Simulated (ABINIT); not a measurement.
# BP (P6_3mc): G0W0 in ABINIT against the wavefunction cutoff in GW, part 2 of 2

How does the gap of BP (P6_3mc) converge in the wavefunction cutoff in GW?

ABINIT 10.8.3; LDA and many-body steps on it, plane waves. Known limits of the many-body steps: not at the basis limit; coarse k mesh.

So far. Step 2 (Screening, 3×3×2 mesh, 34 bands, screening to 106.1 eV): Local fields lower ε∞ by 10 %. On a Γ-centred mesh this coarse the value itself is usually too large, while a short band sum pulls it down. Step 5 (17 Ha): The gap on the mesh goes from 0.92 eV to 1.60 eV, a correction of +0.68 eV.

## 6. Screening, 3×3×2 mesh, 34 bands, screening to 106.1 eV

This step: RPA screening on LDA, plane waves, norm-conserving pseudopotentials.

File run.abi:

```
acell 3*1.0 Angstrom
rprim 
  3.188315636131 0.000000000018 0.000000000000
  -1.594157818081 2.761162336164 0.000000000000
  0.000000000000 0.000000000000 5.290073530000
ntypat 2
znucl 5 15
natom 4
typat 1 1 2 2
xred 
  0.666666666667 0.333333333333 0.500407340000
  0.333333333333 0.666666666667 0.000407340000
  0.666666666667 0.333333333333 0.874592660000
  0.333333333333 0.666666666667 0.374592660000
pp_dirpath "pseudos"
pseudos "B.upf, P.upf"
ecut 34
ngkpt 3 3 2
nshiftk 1
shiftk 0 0 0
kptopt 1
chksymbreak 0
istwfk *1
occopt 1
irdwfk 1
optdriver 3
nband 34
ecuteps 3.9
inclvkb 2
awtr 1
symchi 1
ecutwfn 25.5
indata_prefix "in"
outdata_prefix "out"
tmpdata_prefix "tmp"
```

Launch:

```sh
> OMP_NUM_THREADS=1 mpirun -n 4 abinit run.abi > log
```

What it wrote:

```text
.Version 10.8.3 of ABINIT. v10.8.2 released Aug 2026.

 Symmetries : space group P6_3 m c (#186); Bravais hP (primitive hexag.)
[... echo of the input left out ...]
== DATASET  1 ==================================================================
-   mpi_nproc: 4, omp_nthreads: 1 (-1 if OMP is not activated)

--- !DatasetInfo
iteration_state: {dtset: 1, }
dimensions: {natom: 4, nkpt: 6, mband: 34, nsppol: 1, nspinor: 1, nspden: 1, mpw: 1953, }
cutoff_energies: {ecut:  25.5, pawecutdg:  -1.0, }
[...]
--------------------------------------------------------------------------------
[... chi0 elements left out ...]
 For q-point:  0.000010 0.000020 0.000030
  dielectric constant =  12.8907
  dielectric constant without local fields =  14.2756

  Average fulfillment of the sum rule on Im[epsilon] for q-point    1 :     52.56  [%]
[... wings left out ...]
  q-point number  2        q = ( 0.333333, 0.000000, 0.000000) [r.l.u.]
--------------------------------------------------------------------------------
[... chi0 elements left out ...]
  Average fulfillment of the sum rule on Im[epsilon] for q-point    2 :     64.01  [%]

 [... 4 further q-points ...]
```

Run time: 2.6 s. Hardware: 4 MPI ranks of Arm Neoverse V2, shared host; peak memory 0.08 GiB; 9.8 s of CPU time.

Numbers from this step:

```yaml
eps_infinity_with_local_fields_on_this_mesh_along_the_program_s_q_direction: 12.89
the_same_without_local_fields: 14.28
plasma_frequency: 21.77 eV
plane_waves_in_the_screening_matrix: 123
```

## 7. 25.5 Ha

This step: G0W0 on LDA, plane waves, norm-conserving pseudopotentials.

run.abi, as its differences from that of step 6:

```diff
@@ -25,8 +25,17 @@
 irdwfk 1
-optdriver 3
+optdriver 4
 nband 34
+gwcalctyp 0
+ecutsigx 25.5
+symsigma 1
+nkptgw 2
+kptgw 
+  0.0000000000 0.0000000000 0.0000000000
+  0.3333333333 0.3333333333 0.0000000000
+bdgw 
+  7 10
+  6 11
 ecuteps 3.9
-inclvkb 2
-awtr 1
-symchi 1
+irdscr 1
+ppmodel 1
 ecutwfn 25.5
```

What it wrote:

```text
.Version 10.8.3 of ABINIT. v10.8.2 released Aug 2026.

 Symmetries : space group P6_3 m c (#186); Bravais hP (primitive hexag.)
[... echo of the input left out ...]
== DATASET  1 ==================================================================
-   mpi_nproc: 4, omp_nthreads: 1 (-1 if OMP is not activated)

--- !DatasetInfo
iteration_state: {dtset: 1, }
dimensions: {natom: 4, nkpt: 6, mband: 34, nsppol: 1, nspinor: 1, nspden: 1, mpw: 1953, }
cutoff_energies: {ecut:  25.5, pawecutdg:  -1.0, }
[...]
Band     E0 <VxcDFT>   SigX SigC(E0)      Z dSigC/dE  Sig(E)    E-E0       E
[...]
10  14.875 -12.472  -5.829  -4.802   0.784  -0.276 -11.029   1.443  16.318
       11  14.875 -12.472  -5.829  -4.802   0.784  -0.276 -11.029   1.443  16.318

== END DATASET(S) ==============================================================
================================================================================

 -outvars: echo values of variables after computation  --------
           etotal      0.0000000000E+00
            nband          34
             nkpt           6
          spgroup         186
 [... the other variables as echoed above ...]

 Calculation completed.
```

Run time: 2.4 s. Hardware: 4 MPI ranks; peak memory 0.08 GiB; 8.9 s of CPU time.

Numbers from this step:

| Item | Value |
| --- | --- |
| G0W0 gap on the points computed | 1.604 eV |
| starting gap on the mesh | 0.9250 eV |
| k of the valence top | 0, 0, 0 |
| k of the conduction bottom | 0.3333, 0.3333, 0 |
| least direct G0W0 gap on the computed points | 3.567 eV |

Against the run before, the gap moves by +0.002 eV.

## 8. Screening, 3×3×2 mesh, 34 bands, screening to 106.1 eV

This step: RPA screening on LDA, plane waves, norm-conserving pseudopotentials.

run.abi, as its differences from that of step 7:

```diff
@@ -25,18 +25,8 @@
 irdwfk 1
-optdriver 4
+optdriver 3
 nband 34
-gwcalctyp 0
-ecutsigx 25.5
-symsigma 1
-nkptgw 2
-kptgw 
-  0.0000000000 0.0000000000 0.0000000000
-  0.3333333333 0.3333333333 0.0000000000
-bdgw 
-  7 10
-  6 11
 ecuteps 3.9
-irdscr 1
-ppmodel 1
-ecutwfn 25.5
+inclvkb 2
+awtr 1
+symchi 1
 indata_prefix "in"
```

What it wrote:

```text
.Version 10.8.3 of ABINIT. v10.8.2 released Aug 2026.

 Symmetries : space group P6_3 m c (#186); Bravais hP (primitive hexag.)
[... echo of the input left out ...]
== DATASET  1 ==================================================================
-   mpi_nproc: 4, omp_nthreads: 1 (-1 if OMP is not activated)

--- !DatasetInfo
iteration_state: {dtset: 1, }
dimensions: {natom: 4, nkpt: 6, mband: 34, nsppol: 1, nspinor: 1, nspden: 1, mpw: 2994, }
cutoff_energies: {ecut:  34.0, pawecutdg:  -1.0, }
[...]
--------------------------------------------------------------------------------
[... chi0 elements left out ...]
 For q-point:  0.000010 0.000020 0.000030
  dielectric constant =  12.8906
  dielectric constant without local fields =  14.2754

  Average fulfillment of the sum rule on Im[epsilon] for q-point    1 :     52.56  [%]
[... wings left out ...]
  q-point number  2        q = ( 0.333333, 0.000000, 0.000000) [r.l.u.]
--------------------------------------------------------------------------------
[... chi0 elements left out ...]
  Average fulfillment of the sum rule on Im[epsilon] for q-point    2 :     64.01  [%]

 [... 4 further q-points ...]
```

Wall time 3.2 s (4 MPI ranks); peak memory 0.36 GiB.

This step gave:

```
ε∞ with local fields, on this mesh, along the program's q direction : 12.89
the same without local fields                                       : 14.28
plasma frequency                                                    : 21.77 eV
plane waves in the screening matrix                                 : 123
```

## 9. 34 Ha

This step: G0W0 on LDA, plane waves, norm-conserving pseudopotentials.

run.abi, as its differences from that of step 8:

```diff
@@ -25,8 +25,17 @@
 irdwfk 1
-optdriver 3
+optdriver 4
 nband 34
+gwcalctyp 0
+ecutsigx 34
+symsigma 1
+nkptgw 2
+kptgw 
+  0.0000000000 0.0000000000 0.0000000000
+  0.3333333333 0.3333333333 0.0000000000
+bdgw 
+  7 10
+  6 11
 ecuteps 3.9
-inclvkb 2
-awtr 1
-symchi 1
+irdscr 1
+ppmodel 1
 indata_prefix "in"
```

What it wrote:

```text
.Version 10.8.3 of ABINIT. v10.8.2 released Aug 2026.

 Symmetries : space group P6_3 m c (#186); Bravais hP (primitive hexag.)
[... echo of the input left out ...]
== DATASET  1 ==================================================================
-   mpi_nproc: 4, omp_nthreads: 1 (-1 if OMP is not activated)

--- !DatasetInfo
iteration_state: {dtset: 1, }
dimensions: {natom: 4, nkpt: 6, mband: 34, nsppol: 1, nspinor: 1, nspden: 1, mpw: 2994, }
cutoff_energies: {ecut:  34.0, pawecutdg:  -1.0, }
[...]
Band     E0 <VxcDFT>   SigX SigC(E0)      Z dSigC/dE  Sig(E)    E-E0       E
[...]
10  14.875 -12.471  -5.829  -4.802   0.784  -0.276 -11.029   1.442  16.317
       11  14.875 -12.471  -5.829  -4.802   0.784  -0.276 -11.029   1.442  16.317

== END DATASET(S) ==============================================================
================================================================================

 -outvars: echo values of variables after computation  --------
           etotal      0.0000000000E+00
            nband          34
             nkpt           6
          spgroup         186
 [... the other variables as echoed above ...]

 Calculation completed.
```

Wall time 2.6 s (4 MPI ranks); peak memory 0.09 GiB; 9.7 s of CPU time.

Numbers from this step:

```yaml
g0w0_gap_on_the_points_computed: 1.604 eV
starting_gap_on_the_mesh: 0.9250 eV
k_of_the_valence_top: 0, 0, 0
k_of_the_conduction_bottom: 0.3333, 0.3333, 0
least_direct_g0w0_gap_on_the_computed_points: 3.567 eV
```

Against the run before, the gap moves by +0.000 eV.

## 10. The runs together

Times are wall times on 4 MPI ranks of Arm Neoverse V2, shared host. The host was busy with other work, so they are no guide to cost. A run's time includes the screening step that it read.

```
    run   mesh  bands  screening cutoff (eV)  DFT gap (eV)  gap on the mesh (eV)  direct (eV)  ε∞ used   time
10.2 Ha  3×3×2     34                  106.1         0.925                 1.594        3.558    13.01  4.5 s
  17 Ha  3×3×2     34                  106.1         0.925                 1.602        3.565    12.90  4.9 s
25.5 Ha  3×3×2     34                  106.1         0.925                 1.604        3.567    12.89    5 s
  34 Ha  3×3×2     34                  106.1         0.925                 1.604        3.567    12.89  5.8 s
```

## 11. Summary of results

```
10.2 Ha      : 1.594 eV
17 Ha        : 1.602 eV
25.5 Ha      : 1.604 eV
34 Ha        : 1.604 eV
known limits : not at the basis limit; coarse k mesh
```

**Reading.** The setting moved: wavefunction cutoff in GW. From 10.2 Ha to 34 Ha the gap moves by +0.01 eV. It holds to 0.03 eV from 10.2 Ha on. Bands and screening cutoff are coupled, so a series along one setting does not show full convergence. The exchange cutoff follows the wavefunction cutoff here. Bands and cutoff are finite, so the gap is not at the basis limit. The miss can reach some tenths of an eV and take either sign; the mesh is an error of its own. In the G0W0 runs levels were corrected at 2 k points alone, so a gap called «on the mesh» is the least over those, and an edge elsewhere would be missed. The 3×3×2 mesh is coarse for this cell, which bears on the long-range parts of exchange and screening.

[Paths, hosts, dates, memory and timing lines, banners, echoed tables and standing remarks are left out of the program output.]

[Logs are printed without paths, hosts, clocks, repeated set-up lines and the standing remarks that a program may print on its own settings, such as how far it seeks lower states.]

[Runs of the session that timed out or met a known fault of the program may be left out.]

[Hosts, paths, dates, database ids (printed as entryN), source tags and the programs' standing remarks are cut or masked in the printed files.]

[G0W0 gaps are taken among the corrected bands and points alone; a level outside them can change the order at an edge.]

[Where the unnamed code stands beside ABINIT at settings called matched, ABINIT's density can come from a denser mesh and the files from another edition; pairs whose starting gaps differed by over 0.03 eV were left out, so agreement reads better than it is.]
